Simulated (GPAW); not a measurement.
Consider InP (F-43m).

```cif
data_structure
_symmetry_space_group_name_H-M 'P 1'
_symmetry_Int_Tables_number 1
_cell_length_a 4.1444
_cell_length_b 4.1444
_cell_length_c 4.1444
_cell_angle_alpha 60.000
_cell_angle_beta 60.000
_cell_angle_gamma 60.000
_cell_volume 50.33
loop_
_atom_site_label
_atom_site_type_symbol
_atom_site_fract_x
_atom_site_fract_y
_atom_site_fract_z
_atom_site_occupancy
In1 In 0.00000 0.00000 0.00000 1
P2 P 0.75000 0.75000 0.75000 1
```

Absorber: atom 1, with 4 P at 2.54 Å (tetrahedral, site symmetry -43m). Method: GPAW, PBE, full core hole (charged cell), 8-atom cell with 5.9 Å between holes, 4×4×4 k points, dipole transitions, Gaussian full width 7.91 eV.

The database entry behind the starting cell differs from later determinations by our own check (0.1 to 0.3 % short, probably kX units), so it need not match the best structure at ambient conditions.

**Question.** Predict the near-edge structure at the In K edge.

Main maxima up to 28 eV above the zero (height): 6.2 eV (1.17) and 25.0 eV (0.97). A K edge sees empty p states on the absorber. 

The In K spectrum (energy from the lowest empty level; intensity scaled to a mean of 1 over the first 20 eV):

```
E (eV)  intensity
  -2.0       0.24
  -1.0       0.36
   0.0       0.51
   1.0       0.68
   2.0       0.85
   3.0       0.99
   4.0       1.09
   5.0       1.15
   6.0       1.17
   7.0       1.17
   8.0       1.14
   9.0       1.12
  10.0       1.10
  11.0       1.08
  12.0       1.06
  13.0       1.03
  14.0       1.01
  15.0       0.97
  16.0       0.94
  17.0       0.91
  18.0       0.89
  19.0       0.88
  20.0       0.88
  21.0       0.90
  22.0       0.92
  23.0       0.95
  24.0       0.96
  25.0       0.97
  26.0       0.96
  27.0       0.94
  28.0       0.90
  29.0       0.86
  30.0       0.81
  31.0       0.77
```

The script folds with a Gaussian, whereas the core hole's own line is a Lorentzian, so the onset is too steep and the first peak too high. The holes are only 5.9 Å apart, so the shape is probably not converged with cell size; no larger cell was run here. The structure is a published determination, not relaxed.

Measured cost of the runs behind these results (GPAW, PBE, InP, cutoff 430 eV), all on 4 MPI ranks of Intel Xeon Platinum 8488C (Sapphire Rapids), shared host:

| run | atoms | k-mesh | spectrum's k-mesh | empty bands | core hole | wall time |
| --- | --- | --- | --- | --- | --- | --- |
| SCF | 2 | 7×7×7 | – | – | – | 6.9 s |
| core-level spectrum | 8 | 3×3×3 | 4×4×4 | 123 | FCH | 36 s |

[Banner, clock and machine lines of the logs are left out without a mark of their own.]

[Logs are printed without paths, hosts, clocks, repeated set-up lines and the standing remarks that a program may print on its own settings, such as how far it seeks lower states.]

[Hosts, paths, dates, database ids (printed as entryN), source tags and the programs' standing remarks are cut or masked in the printed files.]

[Lists of maxima count a maximum above −3 eV only where it reaches 4 % of the highest in the window and stands out from its surroundings by 2 % of it (1.5 % where it reaches 55 %); shoulders and weaker maxima are passed over, and of the rest the first, up to two pre-edge ones and the few strongest are named.]
